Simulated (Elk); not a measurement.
# BaS (Fm-3m): optical spectra by all-electron TDDFT kernels and BSE, part 2 of 2

Wanted: ε₂ and ε(0) of BaS (Fm-3m) at five levels, with cost.

Elk 11.2.3 (patched build); PBE with a scissors shift, linear response and BSE, all-electron APW+lo. Known limits of the many-body steps: not at the basis limit; bindings not settled in the k mesh.

So far. Step 8 (Adiabatic LDA kernel): ε(0) = 4.20, tallest peak 6.90 at 7.51 eV. Step 10 (BSE): ε(0) = 3.58, tallest peak 7.29 at 6.11 eV; lowest state 2.785 eV.

**11. BSE, triplet (no exchange term)**

Level of this step: Bethe-Salpeter equation on PBE with a scissors shift, all-electron APW+lo (Elk).

elk.in reads:

```
tasks
  185
  186
  187

xctype
  20

rgkmax
  8.5

gmaxvr
  18.0

lmaxapw
  10

lmaxo
  8

nxlo
  2

lorbcnd
  .true.

autolinengy
  .true.

tshift
  .false.

ngridk
  4 4 4

vkloff
  0.05 0.15 0.25

nempty
  10

swidth
  0.00551

scissor
  0.03673

gmaxrf
  2.5

wplot
  246 100 0
  0.0 0.4525

optcomp
  1 1
  2 2
  3 3

nvbse
  3

ncbse
  3

hxbse
  .false.

sppath
  './'

avec
  0.0000000000 6.0353128105 6.0353128105
  6.0353128105 0.0000000000 6.0353128105
  6.0353128105 6.0353128105 0.0000000000

atoms
  2
  'Ba.in'
  1
  0.0000000000 0.0000000000 0.0000000000
  'S.in'
  1
  0.5000000000 0.5000000000 0.5000000000
```

Command:

```sh
$ OMP_NUM_THREADS=4 elk > log
```

Numbers of over 12 decimals in the logs are rounded to 6 here.

Output:

```text
┌─────────────────────────────────┐
│ Elk code version 11.2.3 started │
└─────────────────────────────────┘

Info(readinput): the functional depends on the density's gradient
 muffin-tin radial points multiplied by    2.00000
 (not where nrmtscf is given)

┌────────────────────┐
│ Current task : 185 │
└────────────────────┘

Info(writehmlbse): setting up BSE Hamiltonian matrix
Info(hmldbse): 1 of 64 k-points
Info(hmldbse): 3 of 64 k-points
[... further progress lines ...]

Info(writehmlbse): BSE Hamiltonian matrix written to HMLBSE.OUT

┌────────────────────┐
│ Current task : 186 │
└────────────────────┘
Info(writeevbse): diagonalising the BSE Hamiltonian matrix

Info(writeevbse):
 BSE eigenvectors and eigenvalues written to EVBSE.OUT
 BSE eigenvalues written to EIGVAL_BSE.OUT

┌────────────────────┐
│ Current task : 187 │
└────────────────────┘

Info(dielectric_bse):
 dielectric tensor written to EPSILON_BSE_ij.OUT
 for components
  i = 1, j = 1
  i = 2, j = 2
  i = 3, j = 3

┌──────────────────┐
│ Elk code stopped │
└──────────────────┘
```

The job ended after 43 s (4 threads of Arm Neoverse V1, shared host; peak memory 0.18 GiB).

The lowest triplet lies at 2.752 eV; without spin-orbit coupling triplets are dark, so no spectrum is read.

**12. BSE, no direct term**

Edit elk.in of step 11 so:

```diff
@@ -65,3 +65,3 @@
 
-hxbse
+hdbse
   .false.
```

Command:

```sh
$ OMP_NUM_THREADS=4 elk > log
```

Output:

```text
┌─────────────────────────────────┐
│ Elk code version 11.2.3 started │
└─────────────────────────────────┘

Info(readinput): the functional depends on the density's gradient
 muffin-tin radial points multiplied by    2.00000
 (not where nrmtscf is given)

┌────────────────────┐
│ Current task : 185 │
└────────────────────┘

Info(writehmlbse): setting up BSE Hamiltonian matrix
Info(hmlxbse): 1 of 64 k-points
Info(hmlxbse): 2 of 64 k-points
[... further progress lines ...]

Info(writehmlbse): BSE Hamiltonian matrix written to HMLBSE.OUT

┌────────────────────┐
│ Current task : 186 │
└────────────────────┘
Info(writeevbse): diagonalising the BSE Hamiltonian matrix

Info(writeevbse):
 BSE eigenvectors and eigenvalues written to EVBSE.OUT
 BSE eigenvalues written to EIGVAL_BSE.OUT

┌────────────────────┐
│ Current task : 187 │
└────────────────────┘

Info(dielectric_bse):
 dielectric tensor written to EPSILON_BSE_ij.OUT
 for components
  i = 1, j = 1
  i = 2, j = 2
  i = 3, j = 3

┌──────────────────┐
│ Elk code stopped │
└──────────────────┘
```

The job ended after 12 s (4 threads; peak memory 0.18 GiB; 60 s of CPU time).

ε(0) = 3.00, tallest peak 6.44 at 6.76 eV; lowest state 3.368 eV.

**13. BSE, fewer transitions**

Edit elk.in of step 12 so:

```diff
@@ -60,9 +60,6 @@
 nvbse
-  3
+  2
 
 ncbse
-  3
-
-hdbse
-  .false.
+  2
```

Command:

```sh
$ OMP_NUM_THREADS=4 elk > log
```

Output:

```text
┌─────────────────────────────────┐
│ Elk code version 11.2.3 started │
└─────────────────────────────────┘

Info(readinput): the functional depends on the density's gradient
 muffin-tin radial points multiplied by    2.00000
 (not where nrmtscf is given)

┌────────────────────┐
│ Current task : 185 │
└────────────────────┘

Info(writehmlbse): setting up BSE Hamiltonian matrix
Info(hmlxbse): 1 of 64 k-points
Info(hmlxbse): 2 of 64 k-points
[... further progress lines ...]

Info(writehmlbse): BSE Hamiltonian matrix written to HMLBSE.OUT

┌────────────────────┐
│ Current task : 186 │
└────────────────────┘
Info(writeevbse): diagonalising the BSE Hamiltonian matrix

Info(writeevbse):
 BSE eigenvectors and eigenvalues written to EVBSE.OUT
 BSE eigenvalues written to EIGVAL_BSE.OUT

┌────────────────────┐
│ Current task : 187 │
└────────────────────┘

Info(dielectric_bse):
 dielectric tensor written to EPSILON_BSE_ij.OUT
 for components
  i = 1, j = 1
  i = 2, j = 2
  i = 3, j = 3

┌──────────────────┐
│ Elk code stopped │
└──────────────────┘
```

Wall time 35 s (4 threads); peak memory 0.18 GiB.

ε(0) = 2.67, tallest peak 3.49 at 2.90 eV; lowest state 2.794 eV.

**14. BSE, beyond Tamm-Dancoff**

Edit elk.in of step 13 so:

```diff
@@ -60,6 +60,9 @@
 nvbse
-  2
+  3
 
 ncbse
-  2
+  3
+
+bsefull
+  .true.
```

Command:

```sh
$ OMP_NUM_THREADS=4 elk > log
```

Output:

```text
┌─────────────────────────────────┐
│ Elk code version 11.2.3 started │
└─────────────────────────────────┘

Info(readinput): the functional depends on the density's gradient
 muffin-tin radial points multiplied by    2.00000
 (not where nrmtscf is given)

┌────────────────────┐
│ Current task : 185 │
└────────────────────┘

Info(writehmlbse): setting up BSE Hamiltonian matrix
Info(hmlxbse): 1 of 64 k-points
Info(hmlxbse): 2 of 64 k-points
[... further progress lines ...]

Info(writehmlbse): BSE Hamiltonian matrix written to HMLBSE.OUT

┌────────────────────┐
│ Current task : 186 │
└────────────────────┘
Info(writeevbse): diagonalising the BSE Hamiltonian matrix

Info(writeevbse):
 BSE eigenvectors and eigenvalues written to EVBSE.OUT
 BSE eigenvalues written to EIGVAL_BSE.OUT

┌────────────────────┐
│ Current task : 187 │
└────────────────────┘

Info(dielectric_bse):
 dielectric tensor written to EPSILON_BSE_ij.OUT
 for components
  i = 1, j = 1
  i = 2, j = 2
  i = 3, j = 3

┌──────────────────┐
│ Elk code stopped │
└──────────────────┘
```

Wall time 92 s (4 threads); peak memory 0.2 GiB; 5.9 min of CPU time.

ε(0) = 3.58, tallest peak 7.27 at 6.11 eV; lowest state 2.784 eV.

**15. BSE, no conduction bands**

Edit elk.in of step 14 so:

```diff
@@ -63,6 +63,3 @@
 ncbse
-  3
-
-bsefull
-  .true.
+  0
```

Command:

```sh
$ OMP_NUM_THREADS=4 elk > log
```

Output:

```text
┌─────────────────────────────────┐
│ Elk code version 11.2.3 started │
└─────────────────────────────────┘

Info(readinput): the functional depends on the density's gradient
 muffin-tin radial points multiplied by    2.00000
 (not where nrmtscf is given)

┌────────────────────┐
│ Current task : 185 │
└────────────────────┘

Error(genidxbse): invalid number of valence or conduction transition states : 3 0
```

Wall time 0.85 s (4 threads); peak memory 0.13 GiB.

The run stopped with an error after 0.85 s.

The program's words: Error(genidxbse): invalid number of valence or conduction transition states : 3 0

The fault put into this input: no conduction bands.

**16. The spectra together**

All on the shifted 4×4×4 mesh, broadened by 0.15 eV. Times are wall times on 4 threads of Arm Neoverse V1, shared host, good to a factor of about two. BSE times leave out the screening step.

```csv
level,ε(0),tallest peak (eV),height,lowest state (eV),binding (eV),time
independent particles,4.69,6.71,7.77,-,-,2.2 s
RPA with local fields,4.06,7.51,6.99,-,-,7.2 s
bootstrap kernel,4.61,6.66,7.88,-,-,7.3 s
adiabatic LDA kernel,4.20,7.51,6.90,-,-,10 s
BSE,3.58,6.11,7.29,2.785,0.575,53 s
"BSE, triplet (no exchange term)",-,-,-,2.752,0.608,43 s
"BSE, no direct term",3.00,6.76,6.44,3.368,-0.008,12 s
"BSE, fewer transitions",2.67,2.90,3.49,2.794,0.566,35 s
"BSE, beyond Tamm-Dancoff",3.58,6.11,7.27,2.784,0.576,92 s
```

**17. Summary of results**

```
PBE gap               : 2.21 eV
TB09 gap              : 3.24 eV (loop not fully converged; the shift rests on it)
lowest exciton, BSE   : 2.79 eV (not settled in the k mesh)
kernel nearest to BSE : bootstrap kernel
```

What this shows: Judged by the weight under ε₂ up to 1 eV above the direct gap, bootstrap kernel comes nearest to BSE (50 % of it); the others hold 42 % (independent particles), 34 % (adiabatic LDA kernel) and 31 % (RPA with local fields). BSE puts the lowest exciton at 2.79 eV, 0.57 eV under the least direct gap on this mesh; one mesh cell's Coulomb term is 0.63 eV, so the binding is not shown settled. Local fields lower ε(0) from 4.69 to 4.06. BSE gives 3.58 from its narrow window of bands, against 3.00 without the direct term. No kernel puts its tallest peak under the direct gap; smaller peaks under it are not judged by this test. The variant «triplet (no exchange term)» moves the lowest state by −0.033 eV. The variant «no direct term» moves the lowest state by +0.583 eV. The variant «fewer transitions» moves the lowest state by +0.009 eV. The variant «beyond Tamm-Dancoff» moves the lowest state by under 1 meV. The mesh is coarse, so peak shapes are jagged and only trends between levels carry over. The shifted mesh breaks the symmetry, so axes that should agree can differ.

[Paths, hosts, dates, memory and timing lines, banners, echoed tables and standing remarks are left out of the program output.]

[Logs are printed without paths, hosts, clocks, repeated set-up lines and the standing remarks that a program may print on its own settings, such as how far it seeks lower states.]

[Runs of the session that timed out or met a known fault of the program may be left out.]

[Hosts, paths, dates, database ids (printed as entryN), source tags and the programs' standing remarks are cut or masked in the printed files.]
